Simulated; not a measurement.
**Charge state −1 of V_Si in Si3N4 (P6_3/m)**

How does the lattice of Si3N4 (P6_3/m) respond to V_Si at charge −1, and which states lie at the filling edge? The model is a cell of 126 host atoms with 1 Si taken out.

Main program and level: unnamed code; plane-wave PAW DFT, PBEsol; relaxation and single points of a defect supercell at fixed charge in a uniform background.

### 1. The starting structure

The cell holds 125 atoms: 53 Si and 72 N. Its edges and angles: a = 13.206 Å, b = 13.206 Å, c = 8.731 Å, α = 90.0°, β = 90.0°, γ = 120.0°. It derives from Si3N4 (space group P6_3/m). Nearest the centre at fractional (0.353, 0.473, 0.583): N61 at 1.73 Å, N112 at 1.74 Å, N70 at 1.74 Å, N66 at 1.74 Å, Si85 at 2.91 Å, Si2 at 2.91 Å, Si55 at 3.00 Å, Si51 at 3.00 Å. The cell carries charge −1.

The host's dielectric constants go in as inputs: (4.29, 4.29, 4.37) for the electrons alone, (8.29, 8.29, 8.25) with the ions, from a response run on this crystal (DFPT, PBEsol) at that run's own cell.

The cell's shortest repeat is 8.7 Å.

The total moment is held at 1 μB.

### 2. Relaxation, PBEsol

Random displacements of about 0.05 Å break the site symmetry at the start, so that the relaxation can reach a distorted minimum if there is one. Forces are taken at one point at (¼, ¼, ¼). The cell holds 1 electron more than the neutral one, with a uniform background that keeps it neutral on the whole. The electron count is odd, so at least one spin is unpaired; this run locks the moment at 1 μB.

Input file qm1_M1.relax/input.yaml:

```yaml
crystal:
  lattice:
    - [11.43668588, 6.60297367, 0.0]
    - [-11.43668588, 6.60297367, 0.0]
    - [0.0, 0.0, 8.73076733]
  atoms:
    - { symbol: Si, position: [0.01950046, 0.80655545, 0.25] }
    - { symbol: Si, position: [0.3528338, 0.47322211, 0.25] }
    - { symbol: Si, position: [0.68616713, 0.13988878, 0.25] }
    - { symbol: Si, position: [0.21294502, 0.01950046, 0.08333333] }
    - { symbol: Si, position: [0.54627835, 0.68616713, 0.08333333] }
    - { symbol: Si, position: [0.87961168, 0.3528338, 0.08333333] }
    - { symbol: Si, position: [0.13988878, 0.45372165, 0.08333333] }
    - { symbol: Si, position: [0.47322211, 0.12038832, 0.08333333] }
    - { symbol: Si, position: [0.80655545, 0.78705498, 0.08333333] }
    - { symbol: Si, position: [0.19344455, 0.21294502, 0.25] }
    - { symbol: Si, position: [0.52677789, 0.87961168, 0.25] }
    - { symbol: Si, position: [0.86011122, 0.54627835, 0.25] }
    - { symbol: Si, position: [0.12038832, 0.6471662, 0.25] }
    - { symbol: Si, position: [0.45372165, 0.31383287, 0.25] }
    - { symbol: Si, position: [0.78705498, 0.98049954, 0.25] }
    - { symbol: Si, position: [0.31383287, 0.86011122, 0.08333333] }
    - { symbol: Si, position: [0.6471662, 0.52677789, 0.08333333] }
    - { symbol: Si, position: [0.98049954, 0.19344455, 0.08333333] }
    - { symbol: "N", position: [0.0, 0.66666667, 0.25] }
    - { symbol: "N", position: [0.33333333, 0.33333333, 0.25] }
    - { symbol: "N", position: [0.66666667, 0.0, 0.25] }
    - { symbol: "N", position: [0.0, 0.33333333, 0.08333333] }
    - { symbol: "N", position: [0.33333333, 0.0, 0.08333333] }
    - { symbol: "N", position: [0.66666667, 0.66666667, 0.08333333] }
    - { symbol: "N", position: [0.21345843, 0.45653274, 0.25] }
    - { symbol: "N", position: [0.54679176, 0.12319941, 0.25] }
    - { symbol: "N", position: [0.8801251, 0.78986608, 0.25] }
    - { symbol: "N", position: [0.09025902, 0.8801251, 0.08333333] }
    - { symbol: "N", position: [0.42359235, 0.54679176, 0.08333333] }
    - { symbol: "N", position: [0.75692569, 0.21345843, 0.08333333] }
    - { symbol: "N", position: [0.12319941, 0.57640765, 0.08333333] }
    - { symbol: "N", position: [0.45653274, 0.24307431, 0.08333333] }
    - { symbol: "N", position: [0.78986608, 0.90974098, 0.08333333] }
    - { symbol: "N", position: [0.21013392, 0.09025902, 0.25] }
    - { symbol: "N", position: [0.54346726, 0.75692569, 0.25] }
    - { symbol: "N", position: [0.87680059, 0.42359235, 0.25] }
    - { symbol: "N", position: [0.1198749, 0.21013392, 0.08333333] }
    - { symbol: "N", position: [0.45320824, 0.87680059, 0.08333333] }
    - { symbol: "N", position: [0.78654157, 0.54346726, 0.08333333] }
    - { symbol: "N", position: [0.24307431, 0.78654157, 0.25] }
    - { symbol: "N", position: [0.57640765, 0.45320824, 0.25] }
    - { symbol: "N", position: [0.90974098, 0.1198749, 0.25] }
    - { symbol: Si, position: [0.01950046, 0.80655545, 0.58333333] }
    - { symbol: Si, position: [0.68616713, 0.13988878, 0.58333333] }
    - { symbol: Si, position: [0.21294502, 0.01950046, 0.41666667] }
    - { symbol: Si, position: [0.54627835, 0.68616713, 0.41666667] }
    - { symbol: Si, position: [0.87961168, 0.3528338, 0.41666667] }
    - { symbol: Si, position: [0.13988878, 0.45372165, 0.41666667] }
    - { symbol: Si, position: [0.47322211, 0.12038832, 0.41666667] }
    - { symbol: Si, position: [0.80655545, 0.78705498, 0.41666667] }
    - { symbol: Si, position: [0.19344455, 0.21294502, 0.58333333] }
    - { symbol: Si, position: [0.52677789, 0.87961168, 0.58333333] }
    - { symbol: Si, position: [0.86011122, 0.54627835, 0.58333333] }
    - { symbol: Si, position: [0.12038832, 0.6471662, 0.58333333] }
    - { symbol: Si, position: [0.45372165, 0.31383287, 0.58333333] }
    - { symbol: Si, position: [0.78705498, 0.98049954, 0.58333333] }
    - { symbol: Si, position: [0.31383287, 0.86011122, 0.41666667] }
    - { symbol: Si, position: [0.6471662, 0.52677789, 0.41666667] }
    - { symbol: Si, position: [0.98049954, 0.19344455, 0.41666667] }
    - { symbol: "N", position: [0.0, 0.66666667, 0.58333333] }
    - { symbol: "N", position: [0.33333333, 0.33333333, 0.58333333] }
    - { symbol: "N", position: [0.66666667, 0.0, 0.58333333] }
    - { symbol: "N", position: [0.0, 0.33333333, 0.41666667] }
    - { symbol: "N", position: [0.33333333, 0.0, 0.41666667] }
    - { symbol: "N", position: [0.66666667, 0.66666667, 0.41666667] }
    - { symbol: "N", position: [0.21345843, 0.45653274, 0.58333333] }
    - { symbol: "N", position: [0.54679176, 0.12319941, 0.58333333] }
    - { symbol: "N", position: [0.8801251, 0.78986608, 0.58333333] }
    - { symbol: "N", position: [0.09025902, 0.8801251, 0.41666667] }
    - { symbol: "N", position: [0.42359235, 0.54679176, 0.41666667] }
    - { symbol: "N", position: [0.75692569, 0.21345843, 0.41666667] }
    - { symbol: "N", position: [0.12319941, 0.57640765, 0.41666667] }
    - { symbol: "N", position: [0.45653274, 0.24307431, 0.41666667] }
    - { symbol: "N", position: [0.78986608, 0.90974098, 0.41666667] }
    - { symbol: "N", position: [0.21013392, 0.09025902, 0.58333333] }
    - { symbol: "N", position: [0.54346726, 0.75692569, 0.58333333] }
    - { symbol: "N", position: [0.87680059, 0.42359235, 0.58333333] }
    - { symbol: "N", position: [0.1198749, 0.21013392, 0.41666667] }
    - { symbol: "N", position: [0.45320824, 0.87680059, 0.41666667] }
    - { symbol: "N", position: [0.78654157, 0.54346726, 0.41666667] }
    - { symbol: "N", position: [0.24307431, 0.78654157, 0.58333333] }
    - { symbol: "N", position: [0.57640765, 0.45320824, 0.58333333] }
    - { symbol: "N", position: [0.90974098, 0.1198749, 0.58333333] }
    - { symbol: Si, position: [0.01950046, 0.80655545, 0.91666667] }
    - { symbol: Si, position: [0.3528338, 0.47322211, 0.91666667] }
    - { symbol: Si, position: [0.68616713, 0.13988878, 0.91666667] }
    - { symbol: Si, position: [0.21294502, 0.01950046, 0.75] }
    - { symbol: Si, position: [0.54627835, 0.68616713, 0.75] }
    - { symbol: Si, position: [0.87961168, 0.3528338, 0.75] }
    - { symbol: Si, position: [0.13988878, 0.45372165, 0.75] }
    - { symbol: Si, position: [0.47322211, 0.12038832, 0.75] }
    - { symbol: Si, position: [0.80655545, 0.78705498, 0.75] }
    - { symbol: Si, position: [0.19344455, 0.21294502, 0.91666667] }
    - { symbol: Si, position: [0.52677789, 0.87961168, 0.91666667] }
    - { symbol: Si, position: [0.86011122, 0.54627835, 0.91666667] }
    - { symbol: Si, position: [0.12038832, 0.6471662, 0.91666667] }
    - { symbol: Si, position: [0.45372165, 0.31383287, 0.91666667] }
    - { symbol: Si, position: [0.78705498, 0.98049954, 0.91666667] }
    - { symbol: Si, position: [0.31383287, 0.86011122, 0.75] }
    - { symbol: Si, position: [0.6471662, 0.52677789, 0.75] }
    - { symbol: Si, position: [0.98049954, 0.19344455, 0.75] }
    - { symbol: "N", position: [0.0, 0.66666667, 0.91666667] }
    - { symbol: "N", position: [0.33333333, 0.33333333, 0.91666667] }
    - { symbol: "N", position: [0.66666667, 0.0, 0.91666667] }
    - { symbol: "N", position: [0.0, 0.33333333, 0.75] }
    - { symbol: "N", position: [0.33333333, 0.0, 0.75] }
    - { symbol: "N", position: [0.66666667, 0.66666667, 0.75] }
    - { symbol: "N", position: [0.21345843, 0.45653274, 0.91666667] }
    - { symbol: "N", position: [0.54679176, 0.12319941, 0.91666667] }
    - { symbol: "N", position: [0.8801251, 0.78986608, 0.91666667] }
    - { symbol: "N", position: [0.09025902, 0.8801251, 0.75] }
    - { symbol: "N", position: [0.42359235, 0.54679176, 0.75] }
    - { symbol: "N", position: [0.75692569, 0.21345843, 0.75] }
    - { symbol: "N", position: [0.12319941, 0.57640765, 0.75] }
    - { symbol: "N", position: [0.45653274, 0.24307431, 0.75] }
    - { symbol: "N", position: [0.78986608, 0.90974098, 0.75] }
    - { symbol: "N", position: [0.21013392, 0.09025902, 0.91666667] }
    - { symbol: "N", position: [0.54346726, 0.75692569, 0.91666667] }
    - { symbol: "N", position: [0.87680059, 0.42359235, 0.91666667] }
    - { symbol: "N", position: [0.1198749, 0.21013392, 0.75] }
    - { symbol: "N", position: [0.45320824, 0.87680059, 0.75] }
    - { symbol: "N", position: [0.78654157, 0.54346726, 0.75] }
    - { symbol: "N", position: [0.24307431, 0.78654157, 0.91666667] }
    - { symbol: "N", position: [0.57640765, 0.45320824, 0.91666667] }
    - { symbol: "N", position: [0.90974098, 0.1198749, 0.91666667] }
  host:
    repeats: [1, 1, 3]
    atoms:
      - { symbol: Si, position: [0.01950046, 0.80655545, 0.75] }
      - { symbol: Si, position: [0.3528338, 0.47322211, 0.75] }
      # ... 40 more atoms of the perfect host
total_charge: -1
basis:
  ecutwfc: 420
  xc_grid: 2
hamiltonian:
  xc: pbesol
  pseudopotentials: { kind: paw, paw: { folder: soft_1 }, xc_functional: pbe }
kpoints:
  mp_grid: { grid: [1, 1, 1], shift: [0.25, 0.25, 0.25] }
magnetization:
  spin_polarized: true
  initial_magnetization: 1
  spin_locking: { lock_magnetization: hard }
scf:
  occupations: { method: fixed }
  max_iter: 100
output:
  forces: true
  charged_corrections:
    epsilon: [4.29, 4.29, 4.37]
    static_epsilon: [8.29, 8.29, 8.25]
    defect_position: [0.352834, 0.473222, 0.583333]
relax:
  f_tol: 0.02
  max_steps: 80
  random_displacement: { amplitude: 0.05, seed: 8738 }
checkpoint:
  write: "../qm1_M1.relax.run"
  compress: false
  write_wavefunctions: true
  write_every: 100000
```

Run with:

```
$ dft run input.yaml --threads 4 --pin off --max-ram 15073MiB --backend cpu --events-out ev --progress --plain --runs-dir out
```

Numbers of over 12 decimals in the logs are rounded to 6 here.

Log:

```text
[... repeated set-up lines and file paths are left out, and long positions are rounded to six places ...]
Engine: dft, aarch64-unknown-linux-gnu
Pseudopotentials: kind: paw
Pseudopotential: Si, paw, valence charge 4, recommended cutoff 420 eV (normal), soft_1/Si.paw
Pseudopotential: N, paw, valence charge 5, recommended cutoff 420 eV (normal), soft_1/N.paw
Functional definition: PBEsol
  exchange = pbesol_x
  correlation = pbesol_c
Crystal: 125 atoms, lattice volume = 1318.628 Å³
Basis set: ecut = 420 eV, 25805 PW (Γ), exchange–correlation on 180×180×120 points (8 copies of the dense FFT grid, shifted against one another)
Bands: 412, of which v1, the nominal top of the filled ones, is band 287 counted from 1 (286 counted from 0)
Symmetry: 1 space group operations
k-points: 1
Non-local potential: Si, projectors of the file, l = 0: 2, l = 1: 2, l = 2: 1
Non-local potential: N, projectors of the file, l = 0: 2, l = 1: 2, l = 2: 1
PAW form: soft (Blöchl's): semilocal exchange-correlation on the pseudo side does not see the compensation charge
PAW frozen core: Si, regenerated for the run's functional, and the local potential with it (the file was generated under x = pbe(κ = 0.804, μ = 0.219515), c = pbe(β = 0.066725))
PAW frozen core: N, regenerated for the run's functional, and the local potential with it (the file was generated under x = pbe(κ = 0.804, μ = 0.219515), c = pbe(β = 0.066725))
PAW one-centre angular grid: Si, 110 points (default); XC on 64 Gauss nodes
PAW one-centre angular grid: N, 110 points (default); XC on 64 Gauss nodes
Initial density: superposition of atomic densities (chi_scale 0.1, normalization cell, long waves kept (reshape's long-wave potential 0.21 eV rms))
Starting moments: Σ|m| = 1 μB on 125 of 125 sites
Initial wavefunctions: pseudopotential atomic-orbital guess
Functional: x = pbesol(κ = 0.804, μ = 0.123457), c = pbesol(β = 0.046)
SCF iter   1: F=—  HF=-60407.807400 eV  |F-HF|=—  |Δ(HF+E_count)|=         —  Δρ=7.31e-2 (↑7.26e-2 ↓7.31e-2)  dr2=2.94e2  dr2_m=4.06e-1  M=1.000 μB ∫|m|=1.033 μB  β_m=0.30  ethr=3.10e-3  ⟨swp⟩=6.0  Hψ=3272  notcnv=0  defer=242
preconditioner: auto → Resta (q_TF=auto, 2.374 Å⁻¹)  ε∞=3.6  [insulator: Δε(μ)=0.043 eV  Ē_g=15.220 eV  n_scr=282 (ndim 8)  ℏωp=24.5 eV  f_vac=0.011  ε∞_Penn≈3.6]
spin=Collinear: Resta preconditioning applied to the charge; magnetization (m = ρ↑ − ρ↓) channel mixes plain (no charge-response kernel on spin).
SCF iter   2: F=—  HF=-60339.330699 eV  |F-HF|=—  |Δ(HF+E_count)|=    6.85e1  Δρ=3.99e-2 (↑3.83e-2 ↓3.99e-2)  dr2=8.69e1  dr2_m=2.11e-1  M=1.000 μB ∫|m|=1.040 μB  β_m=0.42  ethr=3.10e-3  ⟨swp⟩=3.0  Hψ=1421  notcnv=0  defer=245
SCF iter   3: F=—  HF=-60326.939172 eV  |F-HF|=—  |Δ(HF+E_count)|=    1.24e1  Δρ=3.09e-2 (↑2.49e-2 ↓3.09e-2)  dr2=5.58e1  dr2_m=3.46e-1  M=1.000 μB ∫|m|=1.110 μB  β_m=0.37  ethr=3.10e-3  ⟨swp⟩=4.0  Hψ=1183  notcnv=0  defer=246
SCF iter   4: F=—  HF=-60319.946249 eV  |F-HF|=—  |Δ(HF+E_count)|=    6.99e0  Δρ=2.34e-2 (↑1.78e-2 ↓2.34e-2)  dr2=3.41e1  dr2_m=3.97e-1  M=1.000 μB ∫|m|=1.094 μB  β_m=0.42  ethr=3.10e-3  ⟨swp⟩=3.0  Hψ=1291  notcnv=0  defer=246
SCF iter   5: F=—  HF=-60318.260777 eV  |F-HF|=—  |Δ(HF+E_count)|=    1.69e0  Δρ=1.90e-2 (↑1.54e-2 ↓1.90e-2)  dr2=2.39e1  dr2_m=3.24e-1  M=1.000 μB ∫|m|=1.109 μB  β_m=0.48  ethr=3.10e-3  ⟨swp⟩=2.5  Hψ=1289  notcnv=0  defer=242
SCF iter   6: F=—  HF=-60319.037256 eV  |F-HF|=—  |Δ(HF+E_count)|=   7.76e-1  Δρ=1.66e-2 (↑1.27e-2 ↓1.66e-2)  dr2=2.17e1  dr2_m=2.82e-1  M=1.000 μB ∫|m|=1.156 μB  β_m=0.44  ethr=3.10e-3  ⟨swp⟩=3.0  Hψ=1038  notcnv=0  defer=245
SCF iter   7: F=—  HF=-60317.966087 eV  |F-HF|=—  |Δ(HF+E_count)|=    1.07e0  Δρ=1.66e-2 (↑1.22e-2 ↓1.66e-2)  dr2=2.21e1  dr2_m=3.07e-1  M=1.000 μB ∫|m|=1.121 μB  β_m=0.32  ethr=3.10e-3  ⟨swp⟩=2.0  Hψ=844  notcnv=0  defer=243
[...]
NSCF: frozen V_eff on 1 k-points
[...]
SCF converged after 5 iterations
Magnetization: 1.0000 μB (287.0000 up, 286.0000 down)
Absolute magnetization: 2.7438 μB (∫|ρ↑−ρ↓|, with the PAW one-centre terms)
Spin contamination: 0.9886 ħ² per cell (⟨S²⟩ above its minimum at these occupations)
Per-site moments (μB) at R_I (Å): [(0.000148091, 0.714603), (0.00118896, 0.687458), (0.000224749, 0.714331), [... 122 left out ...]
Free energy (F): -60322.784341 eV
Harris-Foulkes:  -60322.784341 eV  (|F-HF|=2.91e-10)
Internal energy: -60322.784341 eV  (E = F + TS)
E sigma→0 (E₀):  -60322.784341 eV
Fermi energy:    7.982254 (↑ 7.802241, ↓ 7.982254) eV
--- Per-component energies (eV) ---
  E_band       = 394.560923
  E_kinetic    = 11903.372493
  E_local      = -18392.514221  (includes V_loc(G=0)·N_el)
  E_nonlocal   = 3658.270751
  E_hartree    = 6453.227581
  E_xc         = -7320.188887
  E_vxc        = -8086.075232  (∫ρ·V_xc dr)
  E_paw        = -35296.119952  (= ΣΔE_a)
  E_vpaw       = -1595.012663  (= ΣTr[D̂ρ^β])
  E_aug_tail   = 0.064389  (compensation charges beyond the density's cutoff)
  E_ewald      = -21332.592326
  E_core_change = 3.695832  (= ΣΔE_core)
  E_smearing   = -0.000000  (= −TS)
  E_closure    = 0.000000  (closes the sum)
  E_deformation_potential = -16.087432  (in the stress; not in F)
  Σ components = -60322.784341   (vs F -60322.784341, Δ=0.00e0)
--- Forces (eV/Å), atoms counted from 1 ---
  atom   1  Si    -0.00559019     0.00003231     0.00100524
  atom   2  Si     0.00726008    -0.00481514    -0.00972684
  [... 43 atoms left out ...]
  atom  46  Si     0.01637348     0.00720270    -0.00731878
  [... 4 atoms left out ...]
  atom  51  Si    -0.01027155     0.00192873     0.00092399
  [... 3 atoms left out ...]
  atom  55  Si     0.00973376    -0.00998713     0.00177803
  [... 5 atoms left out ...]
  atom  61  N     -0.00141750     0.01153170    -0.00393730
  [... 4 atoms left out ...]
  atom  66  N     -0.00739793    -0.00245211    -0.00140391
  [... 3 atoms left out ...]
  atom  70  N     -0.01568463    -0.00280008    -0.00105631
  [... 14 atoms left out ...]
  atom  85  Si    -0.00053734     0.00272181     0.00250588
  [... 2 atoms left out ...]
  atom  88  Si     0.01008002     0.00013712     0.01068128
  [... 23 atoms left out ...]
  atom 112  N     -0.00371430    -0.00812529     0.00408075
  [... 13 atoms left out ...]
  max |Σ_I F_I| component: 2.55e-5 eV/Å
--- Charged-cell corrections in eV (Makov–Payne, q = -1.000 e, ε = [8.290, 8.290, 8.250]) ---
  F (periodic)     = -60322.784341  (uncorrected; the corrections below are reported, never added to it)
  E_corr1          = +0.218289  (monopole, q²α_M/2ε̄L, of the cell on which ε is isotropic)
  F Makov-Payne    = -60322.566051  (F + E_corr1; no measured alignment; for a localised charge, not one spread in a band: unchecked)
  no potential alignment in this run, which stands beside a crystal: run the host's input off dft write-host-input, and read the two finished runs by dft place-levels (neither reads a slab, a wire or a sheet, whose cell leaves a vacuum)
--- Band table (eV) ---
  k-point 0 ↑: bands = ["-10.0588", "-9.9298", "-9.7688", "-9.4217", [... 404 left out ...] "16.9668", "16.9818", "17.0091", "17.0488"]
  k-point 0 ↓: bands = ["-10.0564", "-9.9301", "-9.7588", "-9.4194", [... 404 left out ...] "16.9649", "16.9905", "17.0157", "17.0525"]
--- Relaxed structure (8 steps of the walk, 7 accepted, 0 SCFs on fresh bases) ---
  F+E_penalty+E_count = -60322.78434096 eV   max|allowed force component| = 1.961e-2 eV/Å
  atoms:
    - { symbol: Si, position: [0.019675, 0.807086, 0.249943] }
    - { symbol: Si, position: [0.351359, 0.472320, 0.254458] }
    [... 43 atoms left out ...]
    - { symbol: Si, position: [0.543552, 0.682384, 0.417960] }
    [... 4 atoms left out ...]
    - { symbol: Si, position: [0.193749, 0.218180, 0.583141] }
    [... 3 atoms left out ...]
    - { symbol: Si, position: [0.458044, 0.317899, 0.583310] }
    [... 5 atoms left out ...]
    - { symbol: N, position: [0.335610, 0.330953, 0.581484] }
    [... 4 atoms left out ...]
    - { symbol: N, position: [0.198930, 0.440459, 0.583442] }
    [... 3 atoms left out ...]
    - { symbol: N, position: [0.426483, 0.547789, 0.407642] }
    [... 14 atoms left out ...]
    - { symbol: Si, position: [0.351500, 0.472564, 0.911423] }
    [... 2 atoms left out ...]
    - { symbol: Si, position: [0.543237, 0.682252, 0.749139] }
    [... 23 atoms left out ...]
    - { symbol: N, position: [0.426532, 0.547501, 0.758027] }
    [... 13 atoms left out ...]
```

Run time: 11 min. Hardware: 4 threads of Arm Neoverse V2, shared host; peak memory 5.5 GiB; 43 min of CPU time.

Relaxation path:

```tsv
step	energy less that of the first step (eV)	largest force component (eV/Å)
1	0.0000	4.6890
2	-3.7570	2.7877
3	-5.7817	0.3645
4	-5.7165	0.5612
5	-5.8103	0.2526
6	-5.8194	0.1349
7	-5.8248	0.0196
8	-5.8248	0.0196
```

Relaxation step 4 was tried and not accepted.

The atoms that moved most (Å, from the sites as typed, ahead of the random displacement):

```tsv
atom	dx	dy	dz	length
N66	0.019	-0.202	0.001	0.203
N70	0.023	0.025	-0.078	0.086
N112	0.027	0.024	0.070	0.079
N82	0.064	0.040	0.000	0.075
Si51	-0.055	0.036	-0.001	0.066
N61	0.054	-0.001	-0.016	0.057
Si5	0.002	-0.056	0.001	0.056
Si55	0.004	0.055	0.000	0.055
```

The largest force component ends at 0.0196 eV/Å, within the tolerance of 0.02 eV/Å. The energy fell by 5.82 eV, counted from the randomly displaced start.

Neighbours of the ideal centre at the end:

```tsv
atom	distance (Å)
N61	1.776
N112	1.811
N70	1.820
N66	1.854
Si85	2.865
Si2	2.871
Si51	2.946
Si55	2.998
Si88	3.016
Si46	3.017
Si48	3.050
Si90	3.051
```

(Continued in part 2 of 2.)

[Logs are printed without paths, hosts, clocks, repeated set-up lines and the standing remarks that a program may print on its own settings, such as how far it seeks lower states.]

[Hosts, paths, dates, database ids (printed as entryN), source tags and the programs' standing remarks are cut or masked in the printed files.]

[A defect's name tells the site on which it was built; relaxed atoms can leave that site.]

[For some hosts the program warned that the k-mesh of the response run may be too coarse for force constants and the static dielectric constant; such warnings are not shown here.]
